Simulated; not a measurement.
**ThB2Ru3 (P6/mmm): ballistic conductance**

Wanted: the ballistic conductance of ThB2Ru3 (P6/mmm) along low-index directions, as a figure of merit for narrow wires.

Main program and level: unnamed code; plane-wave DFT, PBEsol, PAW files; ballistic transport by layer matching (Landauer), zero bias.

### 1. The starting structure

The structure is hexagonal, space group P6/mmm (No. 191). Conventional cell: a = 5.521 Å, b = 5.521 Å, c = 3.076 Å, α = 90.00°, β = 90.00°, γ = 120.00°. Th has 2 Th at 3.08 Å and 12 Ru at 3.16 Å and 6 B at 3.19 Å nearest. Nearest to B lie 6 Ru at 2.21 Å and 5 B at 3.08 to 3.19 Å and 3 Th at 3.19 Å. Ru has 4 B at 2.21 Å and 6 Ru at 2.76 to 3.08 Å and 4 Th at 3.16 Å nearest. Farther neighbours are not listed.

### 2. The bulk crystal

A single point of the primitive cell comes first: the pressure and the density of states show where the cell and the Fermi level stand.

Contents of input.yaml:

```yaml
crystal:
  lattice:
    - [5.5210064873, 0.0, 0.0]
    - [-2.7605032436, 4.7813318724, 0.0]
    - [0.0, 0.0, 3.07613235]
  atoms:
    - { symbol: Th, position: [0.0, 0.0, 0.0] }
    - { symbol: B, position: [0.3333333333, 0.6666666667, 0.0] }
    - { symbol: B, position: [0.6666666667, 0.3333333333, 0.0] }
    - { symbol: Ru, position: [0.5, 0.0, 0.5] }
    - { symbol: Ru, position: [0.5, 0.5, 0.5] }
    - { symbol: Ru, position: [0.0, 0.5, 0.5] }
hamiltonian:
  xc: pbesol
scf:
  occupations: { method: fermi_dirac, width: 0.05 }
kpoints:
  mp_grid: { grid: [9, 9, 13] }
output:
  dos: { projected: false, e_range: [-8, 6], de: 0.05 }
  forces: true
  stress: true
  write_potential: true
  write_density: true
  volumetric_format: npy
  elf: true
```

Command:

```sh
dft run input.yaml --threads 8 --pin off --max-ram 15360MiB --backend cpu --events-out ev --progress --plain --runs-dir out
```

Numbers of over 12 decimals in the logs are rounded to 6 here.

Log:

```text
Engine: dft, aarch64-unknown-linux-gnu
Pseudopotentials: kind: paw
Pseudopotential: Th, paw, valence charge 12, recommended cutoff 420 eV (normal), Th.paw
Pseudopotential: B, paw, valence charge 3, recommended cutoff 420 eV (normal), B.paw
Pseudopotential: Ru, paw, valence charge 16, recommended cutoff 420 eV (normal), Ru.paw
Functional definition: PBEsol
  exchange = pbesol_x
  correlation = pbesol_c
Crystal: 6 atoms, lattice volume = 81.203 Å³
Basis set: ecut = 420 eV, 1589 PW (Γ), exchange–correlation on 80×80×48 points (8 copies of the dense FFT grid, shifted against one another)
Bands: 40, of which v1, the nominal top of the filled ones, is band 33 counted from 1 (32 counted from 0)
Symmetry: 24 space group operations
Space group: P6/mmm (ITA 191), of the structure as read, at distance tolerance 4.3e-5 Å
k-points: 84 of 1053
Non-local potential: Th, projectors of the file, l = 0: 3, l = 1: 2, l = 2: 2, l = 3: 3
Non-local potential: B, projectors of the file, l = 0: 2, l = 1: 2, l = 2: 1
Non-local potential: Ru, projectors of the file, l = 0: 3, l = 1: 2, l = 2: 2, l = 3: 1
PAW form: soft (Blöchl's): semilocal exchange-correlation on the pseudo side does not see the compensation charge
PAW frozen core: Th, regenerated for the run's functional, and the local potential with it (the file was generated under x = pbe(κ = 0.804, μ = 0.219515), c = pbe(β = 0.066725))
PAW frozen core: B, regenerated for the run's functional, and the local potential with it (the file was generated under x = pbe(κ = 0.804, μ = 0.219515), c = pbe(β = 0.066725))
PAW frozen core: Ru, regenerated for the run's functional, and the local potential with it (the file was generated under x = pbe(κ = 0.804, μ = 0.219515), c = pbe(β = 0.066725))
PAW one-centre angular grid: Th, 590 points (default); XC on 64 Gauss nodes
PAW one-centre angular grid: B, 110 points (default); XC on 64 Gauss nodes
PAW one-centre angular grid: Ru, 590 points (default); XC on 64 Gauss nodes
Initial density: superposition of atomic densities (neutral atoms: chi_scale 0, normalization atom), corrected by the library's trained network
Initial wavefunctions: pseudopotential atomic-orbital guess
Functional: x = pbesol(κ = 0.804, μ = 0.123457), c = pbesol(β = 0.046)
SCF iter   1: F=—  HF=-30814.079190 eV  |F-HF|=—  |Δ(HF+E_count)|=         —  Δρ=5.19e-3  dr2=2.18e-2  ethr=1.77e-3  ⟨swp⟩=5.0  Hψ=11238  notcnv=0  defer=9
preconditioner: auto → Kerker (q_TF=auto, 2.636 Å⁻¹)  [metal: Δε(μ)=0.016 eV  Ē_g=7.281 eV  σ=0.050 eV  W_gap=0.08  n_scr=32 (ndim 8)  ℏωp=26.1 eV  f_vac=0.000  D(μ)=4.73/eV (n_scr^D=44)]
SCF iter   2: F=—  HF=-30814.077672 eV  |F-HF|=—  |Δ(HF+E_count)|=   1.52e-3  Δρ=2.45e-3  dr2=3.95e-3  ethr=3.30e-5  ⟨swp⟩=2.1  Hψ=5269  notcnv=0  defer=33
SCF iter   3: F=—  HF=-30814.076704 eV  |F-HF|=—  |Δ(HF+E_count)|=   9.68e-4  Δρ=5.53e-4  dr2=2.50e-4  ethr=5.98e-6  ⟨swp⟩=2.1  Hψ=4994  notcnv=0  defer=33
SCF iter   4: F=—  HF=-30814.076650 eV  |F-HF|=—  |Δ(HF+E_count)|=   5.41e-5  Δρ=6.07e-5  dr2=1.70e-6  ethr=3.79e-7  ⟨swp⟩=2.0  Hψ=5651  notcnv=0  defer=33
SCF iter   5: F=—  HF=-30814.076646 eV  |F-HF|=—  |Δ(HF+E_count)|=   4.20e-6  Δρ=1.94e-5  dr2=2.72e-7  ethr=2.58e-9  ⟨swp⟩=2.5  Hψ=5998  notcnv=0  defer=33
SCF iter   6: F=-30814.076646 eV  HF=-30814.076646 eV  |F-HF|=1.08e-8  |Δ(HF+E_count)|=   2.98e-8  Δρ=4.21e-6  dr2=1.61e-8  ethr=1.52e-10  ⟨swp⟩=12.5  Hψ=23319  notcnv=0
SCF 1 converged in 6 iterations: F = -30814.076646 eV  dr2 = 1.61e-8
  greatest PAW one-centre occupation: 0.999 electrons in one spin orbital (limit 2), on the Ru atom at site 3 (counted from 0), in its partial waves of l = 0
SCF converged after 6 iterations
Free energy (F): -30814.076646 eV
Harris-Foulkes:  -30814.076646 eV  (|F-HF|=1.08e-8)
Internal energy: -30814.037947 eV  (E = F + TS)
E sigma→0 (E₀):  -30814.057296 eV
Entropy (-TS):   -0.038699 eV (-6.450 meV/atom)
Fermi energy:    19.340838 eV
--- Per-component energies (eV) ---
  E_band       = -205.807941
  E_kinetic    = 1869.484922
  E_local      = -5202.609269  (includes V_loc(G=0)·N_el)
  E_nonlocal   = 1220.813512
  E_hartree    = 1801.258541
  E_xc         = -1020.993229
  E_vxc        = -973.635928  (∫ρ·V_xc dr)
  E_paw        = -22224.869380  (= ΣΔE_a)
  E_vpaw       = -722.369738  (= ΣTr[D̂ρ^β])
  E_aug_tail   = -0.000598  (compensation charges beyond the density's cutoff)
  E_ewald      = -7258.049085
  E_core_change = 0.926638  (= ΣΔE_core)
  E_smearing   = -0.038699  (= −TS)
  E_closure    = 0.000000  (closes the sum)
  Σ components = -30814.076646   (vs F -30814.076646, Δ=0.00e0)
--- Forces (eV/Å), atoms counted from 1 ---
  atom   1  Th     0.00000000     0.00000000     0.00000000
  atom   2  B      0.00000000     0.00000000     0.00000000
  atom   3  B     -0.00000000    -0.00000000    -0.00000000
  atom   4  Ru     0.00000000     0.00000000     0.00000000
  atom   5  Ru     0.00000000     0.00000000     0.00000000
  atom   6  Ru     0.00000000     0.00000000     0.00000000
  max |Σ_I F_I| component: 9.25e-18 eV/Å
--- Stress (GPa, compression-positive) ---
       -4.652638       0.000000      -0.000000
        0.000000      -4.652638      -0.000000
       -0.000000      -0.000000      -6.125613
  P = ⅓ Tr σ = -5.1436 GPa (-51.436 kbar)
--- Band table (eV; the first three rows and the last of 84) ---
  k-point 0: bands = [... 29 lower, 19.3968, 19.3968, 19.6335, 19.6335, 19.6350, 19.7594, 21.1075, 21.1075, ... 3 higher]
  k-point 1: bands = [... 29 lower, 19.1030, 19.1030, 19.5132, 19.9549, 20.1539, 20.1539, 21.0271, 21.1147, ... 3 higher]
  k-point 2: bands = [... 29 lower, 18.7690, 18.7690, 19.2153, 20.4275, 20.4367, 20.4367, 20.8504, 21.2979, ... 3 higher]
  k-point 83: bands = [... 29 lower, 18.5074, 18.5074, 18.7948, 19.6027, 20.1705, 20.3664, 20.3664, 21.2662, ... 3 higher]
```

Elapsed: 5.3 s, on 8 threads of Arm Neoverse N1, shared host; peak memory 0.67 GiB; 39 s of CPU time.

This step gave:

```
free energy             : -30814.0766 eV
energy at zero smearing : -30814.0573 eV
Fermi energy            : 19.34 eV
pressure                : -5.144 GPa
```

The density of states has structure finer than the step of the table below, so its rows give means over 0.25 eV, whole bins alone (the curve runs from -8 to 1.95 eV). Peaks (eV: height): -4.200: 8.18, -3.950: 7.74, -3.650: 7.81, -2.950: 6.49, -2.700: 6.60, -2.200: 8.35, -1.200: 10.3.

Cut short of the highest computed levels, where the bands run out. The density of states by energy, zero at the Fermi level; means over each step:

```
energy (eV)  density of states (states/eV a cell)
      -7.75                                  3.54
      -7.50                                  1.70
      -7.25                                  1.30
      -7.00                                 0.949
      -6.75                                 0.147
      -6.50                                 0.101
      -6.25                                 0.449
      -6.00                                 0.626
      -5.75                                  1.02
      -5.50                                  1.37
      -5.25                                  2.24
      -5.00                                  3.28
      -4.75                                  4.71
      -4.50                                  4.15
      -4.25                                  5.78
      -4.00                                  6.53
      -3.75                                  6.51
      -3.50                                  6.04
      -3.25                                  5.20
      -3.00                                  5.85
      -2.75                                  5.75
      -2.50                                  4.72
      -2.25                                  4.81
      -2.00                                  3.93
      -1.75                                  5.41
      -1.50                                  4.91
      -1.25                                  7.98
      -1.00                                  8.80
      -0.75                                  7.13
      -0.50                                  5.65
      -0.25                                  4.69
       0.00                                  4.76
       0.25                                  2.84
       0.50                                  1.92
       0.75                                  2.17
       1.00                                  2.53
       1.25                                  2.83
       1.50                                  2.21
       1.75                                  3.50
```

Electrostatic potential energy in the ab plane at fractional z = 0.000, with atoms of Th and B within 0.2 Å of it. With pseudopotentials it is smooth inside the atoms' cores, unlike the true potential.

Ten even steps from '_' (-62 eV) to '@' (21 eV), each cell a mean:
```
__..**%%@@@@@@@@@@@@@@%%++____
::**%%@@@@@@@@@@@@@@@@%%++::..
##@@@@@@@@%%##%%@@@@@@%%##****
@@@@@@@@**--==%%@@@@@@@@%%%%@@
@@@@@@##::..++@@@@@@@@@@@@@@@@
@@@@@@**==++%%@@@@@@@@@@@@@@@@
@@@@@@%%%%@@@@@@@@@@@@@@@@@@@@
@@@@@@@@@@@@@@@@@@%%****%%@@@@
@@@@@@@@@@@@@@@@%%==::==%%@@@@
@@@@@@@@@@@@@@@@**::::**@@@@@@
%%####%%@@@@@@@@##++**@@@@@@@@
==--==##@@@@@@@@@@@@@@@@@@%%##
____::**@@@@@@@@@@@@@@@@%%**::
____--##@@@@@@@@@@@@@@@@##::__
```
Columns run along a (5.5 Å; values clipped at the 3rd and 97th percentile), rows up along b (5.5 Å). Atoms in or near the plane, at fractional coordinates: Th at (0.00, 0.00), B at (0.33, 0.67), B at (0.67, 0.33).

Valence density in the ab plane at fractional z = 0.000, with atoms of Th and B within 0.2 Å of it. It is the smooth field of the valence electrons, not physical close to the nuclei.

Values in e/Å³, 14 rows by 15 columns, each cell a mean:
```
1.0 1.5 0.9 0.3 0.2 0.2 0.3 0.3 0.3 0.2 0.2 0.4 1.1 1.5 0.9
1.5 0.9 0.3 0.2 0.2 0.3 0.4 0.4 0.3 0.2 0.2 0.4 1.1 1.6 1.5
0.6 0.3 0.2 0.2 0.4 0.5 0.6 0.5 0.3 0.2 0.2 0.4 0.7 1.0 1.0
0.2 0.2 0.2 0.4 0.6 0.6 0.6 0.5 0.3 0.2 0.2 0.2 0.3 0.3 0.3
0.2 0.2 0.4 0.6 0.5 0.4 0.6 0.4 0.3 0.2 0.2 0.2 0.2 0.2 0.2
0.2 0.3 0.5 0.6 0.6 0.6 0.5 0.4 0.3 0.2 0.2 0.2 0.2 0.2 0.2
0.3 0.3 0.4 0.5 0.5 0.4 0.3 0.3 0.3 0.3 0.3 0.4 0.4 0.3 0.3
0.3 0.3 0.3 0.3 0.3 0.3 0.3 0.3 0.4 0.5 0.6 0.6 0.5 0.4 0.3
0.2 0.2 0.2 0.2 0.2 0.2 0.2 0.3 0.5 0.6 0.5 0.6 0.5 0.3 0.2
0.2 0.2 0.2 0.2 0.2 0.2 0.2 0.4 0.6 0.5 0.4 0.6 0.4 0.2 0.2
0.4 0.6 0.6 0.4 0.2 0.2 0.2 0.4 0.6 0.6 0.6 0.4 0.2 0.2 0.2
1.3 1.4 1.3 0.7 0.3 0.2 0.2 0.3 0.5 0.5 0.3 0.2 0.2 0.3 0.7
1.2 1.3 1.5 0.8 0.3 0.2 0.2 0.3 0.3 0.3 0.2 0.2 0.3 0.9 1.5
0.7 1.2 1.4 0.6 0.2 0.2 0.2 0.3 0.3 0.2 0.2 0.2 0.7 1.5 1.0
```
Columns run along a (5.5 Å), rows up along b (5.5 Å). Atoms in or near the plane, at fractional coordinates: Th at (0.00, 0.00), B at (0.33, 0.67), B at (0.67, 0.33).

ELF in the ab plane at fractional z = 0.000, with atoms of Th and B within 0.2 Å of it. It is the smooth field of the valence electrons, not physical close to the nuclei.

Values, 14 rows by 15 columns, each cell a mean:
```
0.19 0.69 0.65 0.23 0.19 0.33 0.40 0.42 0.38 0.29 0.16 0.32 0.75 0.61 0.08
0.79 0.65 0.25 0.15 0.34 0.52 0.60 0.58 0.46 0.25 0.13 0.37 0.76 0.78 0.67
0.51 0.20 0.15 0.34 0.55 0.62 0.62 0.63 0.49 0.24 0.12 0.30 0.63 0.74 0.71
0.15 0.19 0.37 0.55 0.41 0.16 0.25 0.56 0.49 0.27 0.15 0.16 0.22 0.25 0.21
0.26 0.37 0.57 0.53 0.11 0.03 0.34 0.62 0.46 0.30 0.22 0.16 0.13 0.14 0.19
0.35 0.47 0.65 0.52 0.21 0.36 0.65 0.55 0.38 0.34 0.35 0.35 0.34 0.34 0.34
0.38 0.49 0.62 0.60 0.57 0.62 0.54 0.40 0.39 0.49 0.57 0.57 0.58 0.52 0.41
0.36 0.41 0.47 0.48 0.47 0.43 0.37 0.39 0.55 0.64 0.48 0.47 0.64 0.59 0.42
0.29 0.25 0.21 0.21 0.25 0.29 0.35 0.51 0.64 0.32 0.05 0.26 0.63 0.54 0.36
0.16 0.13 0.12 0.13 0.15 0.22 0.37 0.57 0.46 0.07 0.07 0.41 0.57 0.39 0.23
0.36 0.50 0.50 0.33 0.15 0.16 0.36 0.57 0.53 0.40 0.49 0.55 0.37 0.17 0.16
0.80 0.80 0.81 0.59 0.19 0.14 0.36 0.57 0.66 0.65 0.56 0.35 0.15 0.22 0.60
0.38 0.46 0.77 0.62 0.19 0.18 0.35 0.47 0.51 0.46 0.34 0.17 0.24 0.65 0.73
0.01 0.31 0.78 0.49 0.16 0.24 0.34 0.37 0.37 0.33 0.22 0.19 0.59 0.75 0.19
```
Columns run along a (5.5 Å), rows up along b (5.5 Å). Atoms in or near the plane, at fractional coordinates: Th at (0.00, 0.00), B at (0.33, 0.67), B at (0.67, 0.33).

The pressure of -5.1 GPa shows that this functional would shrink the cell, by an amount that the stiffness sets; the lattice is kept as given.

### 3. Current along the normal of (001)

The cell is set up so that its first two vectors span the (001) plane. A perfect crystal passes every channel, so the count of right-moving states at the Fermi level is the result. The mesh across the current, 16×16, is finer than the density's, because channels open and close sharply across the zone. Energies from -0.27 to 0.27 eV in steps of 0.036 eV cover the slope of the Fermi function at 300 K, so the program can form a conductance.

Contents of input.yaml:

```yaml
crystal:
  lattice:
    - [5.5210064873, 0.0, 0.0]
    - [-2.7605032436, 4.7813318724, 0.0]
    - [0.0, 0.0, 3.07613235]
  atoms:
    - { symbol: Th, position: [0.0, 0.0, 0.0] }
    - { symbol: B, position: [0.6666666667, 0.3333333333, 0.0] }
    - { symbol: B, position: [0.3333333333, 0.6666666667, 0.0] }
    - { symbol: Ru, position: [0.5, 0.0, 0.5] }
    - { symbol: Ru, position: [0.0, 0.5, 0.5] }
    - { symbol: Ru, position: [0.5, 0.5, 0.5] }
hamiltonian:
  xc: pbesol
scf:
  occupations: { method: fermi_dirac, width: 0.05 }
kpoints:
  mp_grid: { grid: [8, 8, 13] }
output:
  transmission:
    leads: [[0, 0]]
    kmesh: [16, 16]
    e_range: [-0.27, 0.27]
    de: 0.036
```

Log:

```text
[...]
Crystal: 6 atoms, lattice volume = 81.203 Å³
Basis set: ecut = 420 eV, 1589 PW (Γ)
Bands: 40, of which v1, the nominal top of the filled ones, is band 33 counted from 1 (32 counted from 0)
Symmetry: 24 space group operations
[...]
k-points: 70 of 832
[...]
SCF iter   1: F=—  HF=-30814.077191 eV  |F-HF|=—  |Δ(HF+E_count)|=         —  Δρ=5.32e-3  dr2=2.33e-2  ethr=1.77e-3  ⟨swp⟩=5.0  Hψ=9376  notcnv=0  defer=7
[...]
SCF iter   6: F=-30814.074359 eV  HF=-30814.074359 eV  |F-HF|=9.37e-9  |Δ(HF+E_count)|=   2.74e-8  Δρ=4.21e-6  dr2=1.50e-8  ethr=1.52e-10  ⟨swp⟩=6.6  Hψ=7113  notcnv=0
SCF 1 converged in 6 iterations: F = -30814.074359 eV  dr2 = 1.50e-8
[...]
transmission: 24 of 240 steps passed
transmission: 48 of 240 steps passed
[...]
transmission: 240 of 240 steps passed
SCF converged after 6 iterations
Free energy (F): -30814.074359 eV
[...]
Internal energy: -30814.033101 eV  (E = F + TS)
E sigma→0 (E₀):  -30814.053730 eV
Entropy (-TS):   -0.041257 eV (-6.876 meV/atom)
Fermi energy:    19.335281 eV
[...]
--- Band table (eV; the first three rows and the last of 70) ---
  k-point 0: bands = [... 29 lower, 19.3949, 19.3949, 19.6328, 19.6338, 19.6338, 19.7582, 21.1076, 21.1076, ... 3 higher]
  k-point 1: bands = [... 29 lower, 19.1016, 19.1016, 19.5111, 19.9538, 20.1536, 20.1536, 21.0270, 21.1146, ... 3 higher]
  k-point 2: bands = [... 29 lower, 18.7677, 18.7677, 19.2134, 20.4269, 20.4364, 20.4364, 20.8499, 21.2965, ... 3 higher]
  k-point 69: bands = [... 29 lower, 18.4926, 18.6168, 18.8950, 19.5817, 20.2164, 20.3118, 20.4284, 21.2457, ... 3 higher]
--- Transmission ---
  basis      : 235 plane waves across, 8 finite elements along
  points     : 30, standing for a mesh of 16 x 16
  filling    : by the input's occupations and mesh, since the crystals that have channels conduct as metals do. If one of these is a semiconductor, that mesh has misplaced its level
  energies   : 16 from -0.270000 to 0.270000 eV about the Fermi level, 0.036000 eV apart; the leads are filled to 0.000000 eV, and channels, transmission and decay are at 0.018000 eV
  crystal 0  : Th1B2Ru3, at the sites [0, 0], period 3.0761 Å: whole cells are its period
    offset         : up to 0.0000 Å between an atom of the period and one for which it stands
    filled         : 8.8 meV over the level at which it is neutral
    channels       : 3.089844e0 a spin
    conductance    : 9.0541e14 S/m² at 300 K; may be off by some 0.1 % by where its bands' edges are placed, 2.5 % from the k-mesh, 0.1 % from the distance to neutral
```

Wall time 7.3 min (8 threads); peak memory 1.3 GiB; 43 min of CPU time.

Numbers from this step:

| Item | Value |
| --- | --- |
| free energy | -30814.0744 eV |
| energy at zero smearing | -30814.0537 eV |
| cell area | 26.40 Å² |
| ballistic conductance of the lead | 9.05e14 S/m² |
| estimated errors of the lead's conductance | 0.1, 2.5, 0.1 % (band edges, k-mesh, distance from neutral) |
| lead conductance per cell | 3.085 G₀ |

Per spin. The open channels, zone mean, lead by energy, zero at the Fermi level:

```
energy (eV)  open channels, zone mean, lead
     -0.270                            2.42
     -0.234                            2.54
     -0.198                            2.87
     -0.162                            2.89
     -0.126                            3.00
     -0.090                            2.95
     -0.054                            3.07
     -0.018                            3.16
      0.018                            3.09
      0.054                            3.09
      0.090                            3.15
      0.126                            2.84
      0.162                            2.88
      0.198                            2.79
      0.234                            2.88
      0.270                            2.84
```

Open channels over k1 and k2. At -0.0180 eV from the Fermi level (the log's summary may quote the solved energy on the other side of it).

Values, 16 rows by 16 columns:
```
4.00 4.00 4.00 2.00 2.00 2.00 2.00 4.00 4.00 4.00 4.00 2.00 2.00 2.00 2.00 4.00
4.00 4.00 4.00 4.00 4.00 3.00 4.00 4.00 4.00 4.00 4.00 2.00 2.00 2.00 2.00 2.00
2.00 2.00 4.00 5.00 3.00 3.00 3.00 3.00 5.00 4.00 2.00 2.00 2.00 2.00 2.00 2.00
2.00 2.00 4.00 3.00 3.00 3.00 3.00 3.00 3.00 3.00 4.00 2.00 2.00 2.00 2.00 2.00
2.00 2.00 3.00 3.00 3.00 4.00 3.00 3.00 4.00 3.00 3.00 3.00 2.00 2.00 2.00 2.00
4.00 2.00 4.00 3.00 3.00 3.00 4.00 4.00 4.00 3.00 3.00 3.00 4.00 2.00 4.00 4.00
4.00 4.00 4.00 3.00 3.00 3.00 4.00 4.00 4.00 4.00 3.00 3.00 3.00 4.00 4.00 4.00
4.00 4.00 4.00 5.00 3.00 4.00 4.00 4.00 5.00 4.00 4.00 4.00 3.00 5.00 4.00 4.00
4.00 4.00 4.00 4.00 3.00 3.00 3.00 4.00 4.00 4.00 4.00 3.00 3.00 3.00 4.00 4.00
4.00 4.00 4.00 2.00 4.00 3.00 3.00 3.00 4.00 4.00 4.00 3.00 3.00 3.00 4.00 2.00
2.00 2.00 2.00 2.00 2.00 3.00 3.00 3.00 4.00 3.00 3.00 4.00 3.00 3.00 3.00 2.00
2.00 2.00 2.00 2.00 2.00 2.00 4.00 3.00 3.00 3.00 3.00 3.00 3.00 3.00 4.00 2.00
2.00 2.00 2.00 2.00 2.00 2.00 2.00 4.00 5.00 3.00 3.00 3.00 3.00 5.00 4.00 2.00
4.00 2.00 2.00 2.00 2.00 2.00 4.00 4.00 4.00 4.00 4.00 3.00 4.00 4.00 4.00 4.00
4.00 4.00 2.00 2.00 2.00 2.00 4.00 4.00 4.00 4.00 2.00 2.00 2.00 2.00 4.00 4.00
4.00 4.00 4.00 2.00 2.00 2.00 4.00 4.00 4.00 4.00 4.00 2.00 2.00 2.00 4.00 4.00
```
Columns: k1 (b1) from -0.5 to 0.438; rows upwards: k2 (b2) from -0.5 to 0.438.

K parallel (0, 0); listed up to 1.5 Å⁻¹. Im kz of the slowest decaying states against energy, zero at the Fermi level:

```
energy (eV)  decay 1 (Å⁻¹)  decay 2 (Å⁻¹)  decay 3 (Å⁻¹)  decay 4 (Å⁻¹)
     -0.270          0.219          0.279          0.294          0.443
     -0.234          0.222          0.277          0.286          0.449
     -0.198          0.227          0.276          0.277          0.454
     -0.162          0.231          0.269          0.275          0.460
     -0.126          0.236          0.260          0.273          0.457
     -0.090          0.242          0.252          0.272          0.452
     -0.054          0.242          0.248          0.270          0.448
     -0.018          0.233          0.255          0.269          0.442
      0.018          0.223          0.262          0.267          0.437
      0.054          0.213          0.265          0.269          0.432
      0.090         0.0260          0.202          0.263          0.275
      0.126         0.0341          0.191          0.261          0.282
      0.162         0.0369          0.179          0.259          0.289
      0.198         0.0360          0.166          0.257          0.296
      0.234         0.0317          0.153          0.254          0.302
      0.270         0.0226          0.137          0.251          0.308
```

The program's largest error estimate for it is 2.5 %, from the k-mesh.

By hand: G/A = G0 N/A = 7.748×10⁻⁵ S × 3.085 / 26.40×10⁻²⁰ m² = 0.905×10¹⁵ S/m², with N the thermal mean of the channels per spin.

(Part 1 of 2 ends here.)

[Logs are printed without paths, hosts, clocks, repeated set-up lines and the standing remarks that a program may print on its own settings, such as how far it seeks lower states.]

[Hosts, paths, dates, database ids (printed as entryN), source tags and the programs' standing remarks are cut or masked in the printed files.]
